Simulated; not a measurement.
**NbCrP: parallel and opposed starts**

Aim: find out whether NbCrP carries moments, and which collinear order costs least.

Calculated with an electronic-structure code; PBE; plane-wave spin-polarised DFT, collinear, default PAW files, self-consistent single point.

## 1. The starting structure

Symmetry: Pnma, No. 62, orthorhombic system. Conventional cell: a = 6.288 Å, b = 3.536 Å, c = 7.421 Å, α = 90.00°, β = 90.00°, γ = 90.00°. Nearest to Nb lie 5 P at 2.61 to 2.71 Å and 4 Cr at 2.83 to 2.86 Å. Cr has 4 P at 2.33 to 2.42 Å and 2 Cr at 2.69 Å and 4 Nb at 2.83 to 2.86 Å nearest. P has 4 Cr at 2.33 to 2.42 Å and 5 Nb at 2.61 to 2.71 Å nearest. Farther neighbours are not listed.

## 2. Order 1, typed as ferro ++++

The first start has every moment pointing the same way.

Input file input.yaml:

```yaml
crystal:
  lattice:
    - [6.2884547106, 0.0, 0.0]
    - [0.0, 3.53608222, 0.0]
    - [0.0, 0.0, 7.4213666007]
  atoms:
    - { symbol: Nb, position: [0.53005576, 0.25, 0.82670578] }
    - { symbol: Nb, position: [0.03005576, 0.25, 0.67329422] }
    - { symbol: Nb, position: [0.96994424, 0.75, 0.32670577] }
    - { symbol: Nb, position: [0.46994424, 0.75, 0.17329423] }
    - { symbol: Cr, position: [0.35702156, 0.75, 0.56220662], spin: 2.5 }
    - { symbol: Cr, position: [0.14297844, 0.25, 0.06220662], spin: 2.5 }
    - { symbol: Cr, position: [0.85702156, 0.75, 0.93779338], spin: 2.5 }
    - { symbol: Cr, position: [0.64297844, 0.25, 0.43779338], spin: 2.5 }
    - { symbol: P, position: [0.26990732, 0.25, 0.37058041] }
    - { symbol: P, position: [0.76990732, 0.25, 0.12941959] }
    - { symbol: P, position: [0.73009268, 0.75, 0.62941959] }
    - { symbol: P, position: [0.23009268, 0.75, 0.87058041] }
magnetization:
  spin_polarized: true
kpoints:
  mp_grid: { grid: [8, 12, 6] }
hamiltonian:
  xc: pbe
scf:
  occupations: { method: fermi_dirac, width: 0.05 }
  lower_state_search: "off"
checkpoint:
  write: ground.run
  compress: false
  write_wavefunctions: false
  write_every: 100000
output:
  write_density: true
  write_potential: true
  elf: true
  volumetric_format: npy
```

On the command line:

```sh
> dft run input.yaml --threads 4 --pin off --max-ram 15360MiB --backend cpu --events-out ev --progress --plain --runs-dir out
```

Numbers of over 12 decimals in the logs are rounded to 6 here.

The program printed:

```text
Engine: dft, aarch64-unknown-linux-gnu
Pseudopotentials: kind: paw
Pseudopotential: Nb, paw, valence charge 13, recommended cutoff 420 eV (normal), Nb.paw
Pseudopotential: Cr, paw, valence charge 14, recommended cutoff 420 eV (normal), Cr.paw
Pseudopotential: P, paw, valence charge 5, recommended cutoff 420 eV (normal), P.paw
Functional definition: PBE
  parameter kappa = 0.804
  parameter beta = 0.066725
  exchange = pbe_x(kappa = kappa, mu = beta*pi^2/3)
  correlation = pbe_c(beta = beta)
Crystal: 12 atoms, lattice volume = 165.025 Å³
Basis set: ecut = 420 eV, 3215 PW (Γ)
Bands: 83, of which v1, the nominal top of the filled ones, is band 64 counted from 1 (63 counted from 0)
Symmetry: 8 space group operations
Space group: Pnma (ITA 62), of the structure as read, at distance tolerance 5.5e-5 Å
Magnetic group: BNS 62.441 (UNI 539), of the structure as read, at distance tolerance 5.5e-5 Å
k-points: 140 of 576
Non-local potential: Nb, projectors of the file, l = 0: 3, l = 1: 2, l = 2: 2, l = 3: 1
Non-local potential: Cr, projectors of the file, l = 0: 3, l = 1: 2, l = 2: 3, l = 3: 1
Non-local potential: P, projectors of the file, l = 0: 2, l = 1: 2, l = 2: 2
PAW form: soft (Blöchl's): semilocal exchange-correlation on the pseudo side does not see the compensation charge
PAW one-centre angular grid: Nb, 590 points (default); XC on 64 Gauss nodes
PAW one-centre angular grid: Cr, 590 points (default); XC on 64 Gauss nodes
PAW one-centre angular grid: P, 110 points (default); XC on 64 Gauss nodes
Initial density: superposition of atomic densities (chi_scale 0.1, normalization cell)
Starting moments: Σ|m| = 10 μB on 4 of 12 sites
Initial wavefunctions: pseudopotential atomic-orbital guess
Functional: x = pbe(κ = 0.804, μ = 0.219515), c = pbe(β = 0.066725)
SCF iter   1: F=—  HF=-34760.764042 eV  |F-HF|=—  |Δ(HF+E_count)|=         —  Δρ=1.38e-1 (↑1.38e-1 ↓4.11e-2)  dr2=4.45e1  dr2_m=6.52e0  M=5.817 μB ∫|m|=6.389 μB  β_m=0.30  ethr=3.10e-3  ⟨swp⟩=6.2  Hψ=87566  notcnv=0  defer=14
preconditioner: auto → Kerker (q_TF=auto, 2.615 Å⁻¹)  [metal: Δε(μ)=0.001 eV  Ē_g=7.027 eV  σ=0.050 eV  W_gap=0.01  n_scr=44 (ndim 8)  ℏωp=23.1 eV  f_vac=0.000  D(μ)=9.98/eV (n_scr^D=102)]
spin=Collinear: Kerker preconditioning applied to the charge; magnetization (m = ρ↑ − ρ↓) channel mixes plain (no charge-response kernel on spin).
SCF iter   2: F=—  HF=-34754.647635 eV  |F-HF|=—  |Δ(HF+E_count)|=    6.12e0  Δρ=4.68e-2 (↑4.05e-2 ↓4.68e-2)  dr2=1.47e1  dr2_m=1.13e0  M=6.840 μB ∫|m|=7.552 μB  β_m=0.30  ethr=3.10e-3  ⟨swp⟩=3.0  Hψ=50135  notcnv=0  defer=1894
SCF iter   3: F=—  HF=-34752.909960 eV  |F-HF|=—  |Δ(HF+E_count)|=    1.74e0  Δρ=4.21e-2 (↑4.21e-2 ↓2.64e-2)  dr2=5.16e0  dr2_m=9.69e-1  M=6.496 μB ∫|m|=7.193 μB  β_m=0.30  ethr=3.10e-3  ⟨swp⟩=3.0  Hψ=35487  notcnv=0  defer=1741
SCF iter   4: F=—  HF=-34751.634557 eV  |F-HF|=—  |Δ(HF+E_count)|=    1.28e0  Δρ=1.87e-2 (↑1.56e-2 ↓1.87e-2)  dr2=2.31e-1  dr2_m=3.59e-1  M=6.581 μB ∫|m|=7.346 μB  β_m=0.30  ethr=3.10e-3  ⟨swp⟩=3.3  Hψ=42050  notcnv=0  defer=1702
SCF iter   5: F=—  HF=-34751.718179 eV  |F-HF|=—  |Δ(HF+E_count)|=   8.36e-2  Δρ=1.52e-2 (↑1.52e-2 ↓1.23e-2)  dr2=9.44e-2  dr2_m=2.68e-1  M=6.438 μB ∫|m|=7.177 μB  β_m=0.30  ethr=1.81e-4  ⟨swp⟩=2.5  Hψ=43325  notcnv=0  defer=1624
SCF iter   6: F=—  HF=-34751.740322 eV  |F-HF|=—  |Δ(HF+E_count)|=   2.21e-2  Δρ=1.07e-2 (↑8.98e-3 ↓1.07e-2)  dr2=1.42e-2  dr2_m=1.46e-1  M=6.396 μB ∫|m|=7.136 μB  β_m=0.30  ethr=7.37e-5  ⟨swp⟩=2.4  Hψ=38181  notcnv=0  defer=1624
SCF iter   7: F=—  HF=-34751.761684 eV  |F-HF|=—  |Δ(HF+E_count)|=   2.14e-2  Δρ=8.48e-3 (↑8.48e-3 ↓8.11e-3)  dr2=8.04e-4  dr2_m=1.04e-1  M=6.308 μB ∫|m|=7.037 μB  β_m=0.30  ethr=1.11e-5  ⟨swp⟩=2.0  Hψ=30896  notcnv=0  defer=1622
SCF iter   8: F=—  HF=-34751.776249 eV  |F-HF|=—  |Δ(HF+E_count)|=   1.46e-2  Δρ=6.92e-3 (↑6.92e-3 ↓6.58e-3)  dr2=3.46e-4  dr2_m=6.89e-2  M=6.247 μB ∫|m|=6.965 μB  β_m=0.30  ethr=6.28e-7  ⟨swp⟩=2.0  Hψ=41681  notcnv=0  defer=1622
SCF iter   9: F=—  HF=-34751.786013 eV  |F-HF|=—  |Δ(HF+E_count)|=   9.76e-3  Δρ=6.14e-3 (↑6.14e-3 ↓5.28e-3)  dr2=1.78e-3  dr2_m=4.93e-2  M=6.185 μB ∫|m|=6.891 μB  β_m=0.30  ethr=2.71e-7  ⟨swp⟩=2.0  Hψ=40025  notcnv=0  defer=1622
SCF iter  10: F=—  HF=-34751.792321 eV  |F-HF|=—  |Δ(HF+E_count)|=   6.31e-3  Δρ=4.85e-3 (↑4.38e-3 ↓4.85e-3)  dr2=6.07e-4  dr2_m=3.22e-2  M=6.146 μB ∫|m|=6.839 μB  β_m=0.30  ethr=2.71e-7  ⟨swp⟩=2.5  Hψ=40689  notcnv=0  defer=1622
Mixer restart at iter 10: flushing history
spin-set hold released at iteration 10 (site moments contracting): the magnetisation degrees of freedom join the quasi-Newton model from the next iteration; the mixer history was flushed
SCF iter  11: F=—  HF=-34751.796709 eV  |F-HF|=—  |Δ(HF+E_count)|=   4.39e-3  Δρ=4.14e-3 (↑4.14e-3 ↓3.87e-3)  dr2=1.60e-4  dr2_m=2.42e-2  M=6.098 μB ∫|m|=6.779 μB  β_m=0.45  ethr=2.71e-7  ⟨swp⟩=2.1  Hψ=39268  notcnv=0  defer=1622
SCF iter  12: F=—  HF=-34751.810638 eV  |F-HF|=—  |Δ(HF+E_count)|=   1.39e-2  Δρ=3.64e-3 (↑1.50e-3 ↓3.64e-3)  dr2=6.04e-2  dr2_m=1.98e-3  M=5.991 μB ∫|m|=6.621 μB  β_m=0.45  ethr=1.25e-7  ⟨swp⟩=3.4  Hψ=50083  notcnv=0  defer=1622
SCF iter  13: F=—  HF=-34751.807951 eV  |F-HF|=—  |Δ(HF+E_count)|=   2.69e-3  Δρ=6.24e-4 (↑6.24e-4 ↓4.48e-4)  dr2=1.38e-4  dr2_m=3.99e-4  M=5.842 μB ∫|m|=6.437 μB  β_m=0.72  ethr=1.25e-7  ⟨swp⟩=3.0  Hψ=49409  notcnv=0  defer=1553
SCF iter  14: F=—  HF=-34751.808585 eV  |F-HF|=—  |Δ(HF+E_count)|=   6.34e-4  Δρ=4.29e-4 (↑4.29e-4 ↓2.45e-4)  dr2=8.90e-5  dr2_m=1.62e-4  M=5.813 μB ∫|m|=6.387 μB  β_m=0.86  ethr=1.08e-7  ⟨swp⟩=2.5  Hψ=43062  notcnv=0  defer=1553
SCF iter  15: F=—  HF=-34751.808837 eV  |F-HF|=—  |Δ(HF+E_count)|=   2.52e-4  Δρ=7.64e-5 (↑7.64e-5 ↓3.65e-5)  dr2=4.55e-6  dr2_m=4.30e-6  M=5.774 μB ∫|m|=6.324 μB  β_m=0.93  ethr=6.96e-8  ⟨swp⟩=2.3  Hψ=39569  notcnv=0  defer=1552
SCF iter  16: F=—  HF=-34751.808844 eV  |F-HF|=—  |Δ(HF+E_count)|=   6.32e-6  Δρ=4.00e-5 (↑4.00e-5 ↓1.53e-5)  dr2=5.89e-6  dr2_m=3.22e-7  M=5.769 μB ∫|m|=6.316 μB  β_m=0.91  ethr=3.56e-9  ⟨swp⟩=2.4  Hψ=40472  notcnv=0  defer=1552
SCF iter  17: F=—  HF=-34751.808843 eV  |F-HF|=—  |Δ(HF+E_count)|=   2.68e-7  Δρ=1.42e-5 (↑1.42e-5 ↓3.17e-6)  dr2=5.57e-7  dr2_m=6.47e-8  M=5.769 μB ∫|m|=6.316 μB  β_m=0.91  ethr=3.56e-9  ⟨swp⟩=1.6  Hψ=23176  notcnv=0  defer=1552
SCF iter  18: F=-34751.808843 eV  HF=-34751.808843 eV  |F-HF|=1.52e-8  |Δ(HF+E_count)|=   9.05e-9  Δρ=2.20e-6 (↑9.64e-7 ↓2.20e-6)  dr2=1.78e-8  dr2_m=1.34e-9  M=5.769 μB ∫|m|=6.317 μB  ethr=7.81e-11  ⟨swp⟩=8.4  Hψ=73919  notcnv=0
SCF 1 converged in 18 iterations: F = -34751.808843 eV  dr2 = 1.78e-8
  greatest PAW one-centre occupation: 1.000 electrons in one spin orbital (limit 2), on the Cr atom at site 7 (counted from 0), in its partial waves of l = 0
SCF converged after 18 iterations
Magnetization: 5.7687 μB (66.8843 up, 61.1157 down)
Absolute magnetization: 6.3383 μB (∫|ρ↑−ρ↓|, with the PAW one-centre terms)
Spin contamination: 0.2255 ħ² per cell (⟨S²⟩ above its minimum at these occupations)
Per-site moments (μB) at R_I (Å): [(-0.011420, 1.074888), (-0.011420, 1.074888), (-0.011420, 1.074888), (-0.011420, 1.074888), (1.277220, 0.962860), (1.277220, 0.962860), (1.277220, 0.962860), (1.277220, 0.962860), (-0.00796842, 0.962860), (-0.00796842, 0.962860), (-0.00796842, 0.962860), (-0.00796842, 0.962860)]
Free energy (F): -34751.808843 eV
Harris-Foulkes:  -34751.808843 eV  (|F-HF|=1.52e-8)
Internal energy: -34751.729302 eV  (E = F + TS)
E sigma→0 (E₀):  -34751.769073 eV
Entropy (-TS):   -0.079541 eV (-6.628 meV/atom)
Fermi energy:    17.680399 eV
--- Per-component energies (eV) ---
  E_band       = -789.648623
  E_kinetic    = 3257.956870
  E_local      = -8904.709456  (includes V_loc(G=0)·N_el)
  E_nonlocal   = 927.447685
  E_hartree    = 3589.525139
  E_xc         = -1519.769961
  E_vxc        = -1825.219928  (∫ρ·V_xc dr)
  E_paw        = -19355.280927  (= ΣΔE_a)
  E_vpaw       = -1424.186500  (= ΣTr[D̂ρ^β])
  E_aug_tail   = 0.001569  (compensation charges beyond the density's cutoff)
  E_ewald      = -12746.900221
  E_smearing   = -0.079541  (= −TS)
  E_closure    = -0.000000  (closes the sum)
  Σ components = -34751.808843   (vs F -34751.808843, Δ=0.00e0)
--- Band table (eV; the first three rows and the last of 280) ---
  k-point 0 ↑: bands = [... 60 lower, 16.7044, 16.8873, 16.9276, 17.1836, 17.3365, 17.4006, 17.6333, 17.9476, ... 15 higher]
  k-point 1 ↑: bands = [... 60 lower, 16.7739, 16.8390, 16.9357, 17.0431, 17.5722, 17.6344, 17.7331, 17.8155, ... 15 higher]
  k-point 2 ↑: bands = [... 60 lower, 16.7200, 16.7367, 17.0451, 17.2245, 17.6389, 17.7715, 17.8507, 17.8976, ... 15 higher]
  k-point 139 ↓: bands = [... 60 lower, 18.2483, 18.2483, 18.2483, 18.2483, 18.7377, 18.7377, 18.7377, 18.7377, ... 15 higher]
```

The job ended after 2.4 min (4 threads of Arm Neoverse V1, shared host; peak memory 2.4 GiB; 9.3 min of CPU time).

The column dr2 measures how far the density is from self-consistency, as an energy; F and HF (Harris–Foulkes) agree once it is small.

Site moment by atom:

```tsv
atom	site moment (μB)
Nb1	-0.01
Nb2	-0.01
Nb3	-0.01
Nb4	-0.01
Cr5	1.28
Cr6	1.28
Cr7	1.28
Cr8	1.28
P9	-0.01
P10	-0.01
P11	-0.01
P12	-0.01
```

The run ends ferromagnetic, with moments up to 1.28 μB.

Spin density in the ac plane at fractional y = 0.250, with atoms of Nb and Cr and P within 0.2 Å of it.

Ten even steps from '0' (0.0 e/Å³) to '9' (1.7 e/Å³), each cell a mean:
```
00100000000000000
00000000000000000
00000000000000000
00000000000000000
00000000000000000
00000000000000000
00000000000000000
00000000000000000
00000000000000000
00000000002210000
00000000026831000
00000000026730000
00000000001210000
00000000000000000
00000000000000000
00000000000000000
00110000000000000
02531000000000000
14962000000000000
02531000000000000
```
Columns run along a (6.3 Å), rows up along c (7.4 Å). Atoms in or near the plane, at fractional coordinates: Nb at (0.53, 0.83), Nb at (0.03, 0.67), Cr at (0.14, 0.06), Cr at (0.64, 0.44), P at (0.27, 0.37), P at (0.77, 0.13).

Valence density in the ac plane at fractional y = 0.250, with atoms of Nb and Cr and P within 0.2 Å of it. It is the smooth field of the valence electrons, not physical close to the nuclei.

Values in e/Å³, 11 rows by 16 columns, each cell a mean:
```
 0  1  1  1  0  0  0  1  2  1  1  0  0  0  0  0
 0  0  0  0  0  0  1  4  5  5  2  0  0  0  0  0
 3  2  1  0  0  0  1  2  4  3  1  0  0  0  0  2
 5  5  2  0  0  0  0  0  0  0  0  0  0  0  1  4
 2  2  1  0  0  0  0  0  0  0  1  0  0  0  0  1
 0  0  0  1  1  1  0  0  1  5 11  6  1  0  0  0
 0  0  1  1  0  0  1  0  1  6 12  6  1  0  0  0
 0  0  1  1  1  1  1  0  0  0  1  1  0  0  0  0
 0  0  0  0  0  0  0  0  0  0  0  1  1  1  0  0
 1  4  9  5  1  0  0  0  0  0  1  1  0  0  1  0
 1  7 14  8  1  0  0  0  0  0  0  1  1  1  0  0
```
Columns run along a (6.3 Å), rows up along c (7.4 Å). Atoms in or near the plane, at fractional coordinates: Nb at (0.53, 0.83), Nb at (0.03, 0.67), Cr at (0.14, 0.06), Cr at (0.64, 0.44), P at (0.27, 0.37), P at (0.77, 0.13).

ELF in the ac plane at fractional y = 0.250, with atoms of Nb and Cr and P within 0.2 Å of it. It is the smooth field of the valence electrons, not physical close to the nuclei.

Ten even steps from '_' (0.01) to '@' (0.92), each cell a mean:
```
..::--::..::::::::::..::==++==--::
--::....::::::==####++::::--------
::::::::--::::##**++##==..------::
::::....::..::##**--##++..----....
####==..::::..++######--..::..::++
++####::::--..::==++--....::..==##
--++##--::----::..::::::::::..++##
####++::::----------::::::::::--##
++==::::====----::........::::::==
....::++****++==..::++**--..::--::
--==**##****##++..++@@@@##::::==--
--**##++....****::++@@@@##::::==--
--**##--____++##::::++**--..------
--++##**----##**--....::::==++==::
--==**########++------++**####++--
--::::--++**++--::==**####++####++
..::--::::--==--::==####::__--##++
..**%%##--..------==##**..__::##==
::%%@@@@++..--==--==**##++--**##--
::**%%##--..----::::--**######**::
```
Columns run along a (6.3 Å), rows up along c (7.4 Å). Atoms in or near the plane, at fractional coordinates: Nb at (0.53, 0.83), Nb at (0.03, 0.67), Cr at (0.14, 0.06), Cr at (0.64, 0.44), P at (0.27, 0.37), P at (0.77, 0.13).

## 3. Order 2, typed as antiferro ++−−

Opposed moments come next; the k mesh has the same density, so that energies compare.

Changes to input.yaml since step 2:

```diff
@@ -12,4 +12,4 @@
     - { symbol: Cr, position: [0.14297844, 0.25, 0.06220662], spin: 2.5 }
-    - { symbol: Cr, position: [0.85702156, 0.75, 0.93779338], spin: 2.5 }
-    - { symbol: Cr, position: [0.64297844, 0.25, 0.43779338], spin: 2.5 }
+    - { symbol: Cr, position: [0.85702156, 0.75, 0.93779338], spin: -2.5 }
+    - { symbol: Cr, position: [0.64297844, 0.25, 0.43779338], spin: -2.5 }
     - { symbol: P, position: [0.26990732, 0.25, 0.37058041] }
@@ -32,6 +32 @@
   write_every: 100000
-output:
-  write_density: true
-  write_potential: true
-  elf: true
-  volumetric_format: npy
```

The program printed:

```text
[...]
Crystal: 12 atoms, lattice volume = 165.025 Å³
Basis set: ecut = 420 eV, 3215 PW (Γ)
Bands: 83, of which v1, the nominal top of the filled ones, is band 64 counted from 1 (63 counted from 0)
Symmetry: 4 space group operations
[...]
k-points: 140 of 576 (time reversal used)
[...]
Starting moments: Σ|m| = 10 μB on 4 of 12 sites
Starting magnetic order: antiferromagnet; an inversion exchanges its spin sublattices: spin-degenerate at every k-point
[...]
SCF iter   1: F=—  HF=-34760.809923 eV  |F-HF|=—  |Δ(HF+E_count)|=         —  Δρ=1.03e-1 (↑1.03e-1 ↓1.03e-1)  dr2=4.61e1  dr2_m=6.61e0  M=0.000 μB ∫|m|=6.218 μB  β_m=0.30  ethr=3.10e-3  ⟨swp⟩=5.9  Hψ=87719  notcnv=0  defer=182
[...]
SCF iter  21: F=-34751.692381 eV  HF=-34751.692381 eV  |F-HF|=1.39e-9  |Δ(HF+E_count)|=   2.46e-8  Δρ=1.23e-6 (↑1.13e-6 ↓1.23e-6)  dr2=2.36e-9  dr2_m=1.66e-9  M=-0.000 μB ∫|m|=5.391 μB  ethr=4.45e-11  ⟨swp⟩=1.0  Hψ=54601  notcnv=0
SCF 1 converged in 21 iterations: F = -34751.692381 eV  dr2 = 2.36e-9
[...]
SCF converged after 21 iterations
Magnetization: -0.0000 μB (64.0000 up, 64.0000 down)
Absolute magnetization: 5.4114 μB (∫|ρ↑−ρ↓|, with the PAW one-centre terms)
[...]
Per-site moments (μB) at R_I (Å): [(0.00748889, 1.074888), (-0.00748886, 1.074888), (0.00748889, 1.074888), (-0.00748886, 1.074888), (1.088654, 0.962860), (1.088654, 0.962860), (-1.088661, 0.962860), (-1.088661, 0.962860), (-0.00538905, 0.962860), (0.00538913, 0.962860), (0.00538913, 0.962860), (-0.00538905, 0.962860)]
Free energy (F): -34751.692381 eV
[...]
Internal energy: -34751.599175 eV  (E = F + TS)
E sigma→0 (E₀):  -34751.645778 eV
Entropy (-TS):   -0.093206 eV (-7.767 meV/atom)
Fermi energy:    17.700697 eV
[...]
```

Elapsed: 4.5 min, on 4 threads; peak memory 2.5 GiB.

Site moment by atom:

```tsv
atom	site moment (μB)
Nb1	0.01
Nb2	-0.01
Nb3	0.01
Nb4	-0.01
Cr5	1.09
Cr6	1.09
Cr7	-1.09
Cr8	-1.09
P9	-0.01
P10	0.01
P11	0.01
P12	-0.01
```

The run ends antiferromagnetic, with moments up to 1.09 μB, 9.71 meV an atom above the first run in free energy.

## 4. Run 3 (antiferro +−−+)

The density is converged from the given moments; the state reached depends on that start.

Changes to input.yaml since step 3:

```diff
@@ -11,5 +11,5 @@
     - { symbol: Cr, position: [0.35702156, 0.75, 0.56220662], spin: 2.5 }
-    - { symbol: Cr, position: [0.14297844, 0.25, 0.06220662], spin: 2.5 }
+    - { symbol: Cr, position: [0.14297844, 0.25, 0.06220662], spin: -2.5 }
     - { symbol: Cr, position: [0.85702156, 0.75, 0.93779338], spin: -2.5 }
-    - { symbol: Cr, position: [0.64297844, 0.25, 0.43779338], spin: -2.5 }
+    - { symbol: Cr, position: [0.64297844, 0.25, 0.43779338], spin: 2.5 }
     - { symbol: P, position: [0.26990732, 0.25, 0.37058041] }
```

The program printed:

```text
[...]
Crystal: 12 atoms, lattice volume = 165.025 Å³
Basis set: ecut = 420 eV, 3215 PW (Γ)
Bands: 83, of which v1, the nominal top of the filled ones, is band 64 counted from 1 (63 counted from 0)
Symmetry: 4 space group operations
[...]
k-points: 182 of 576
[...]
Starting moments: Σ|m| = 10 μB on 4 of 12 sites
[...]
Free energy (F): -34751.690616 eV
[...]
Internal energy: -34751.600523 eV  (E = F + TS)
E sigma→0 (E₀):  -34751.645569 eV
Entropy (-TS):   -0.090093 eV (-7.508 meV/atom)
Fermi energy:    17.672200 eV
[...]
[key lines of the parts left out:]
SCF converged after 23 iterations
Magnetization: 0.0000 μB (64.0000 up, 64.0000 down)
```

Wall time 4.2 min (4 threads); peak memory 2.9 GiB; 16 min of CPU time.

Site moment by atom:

```tsv
atom	site moment (μB)
Nb1	0.00
Nb2	0.00
Nb3	0.00
Nb4	0.00
Cr5	1.08
Cr6	-1.08
Cr7	-1.08
Cr8	1.08
P9	0.00
P10	0.00
P11	0.00
P12	0.00
```

The run ends antiferromagnetic, with moments up to 1.08 μB, 9.85 meV an atom above the first run in free energy.

(Continued in part 2 of 2.)

[Logs and program files are shortened in this print: banners, set-up blocks, solver, clock and traceback lines can be left out without a mark of their own.]

[Logs are printed without paths, hosts, clocks, repeated set-up lines and the standing remarks that a program may print on its own settings, such as how far it seeks lower states.]

[Hosts, paths, dates, database ids (printed as entryN), source tags and the programs' standing remarks are cut or masked in the printed files.]

[Where a cell is said to come from a database of computed structures, the database is the Materials Project.]
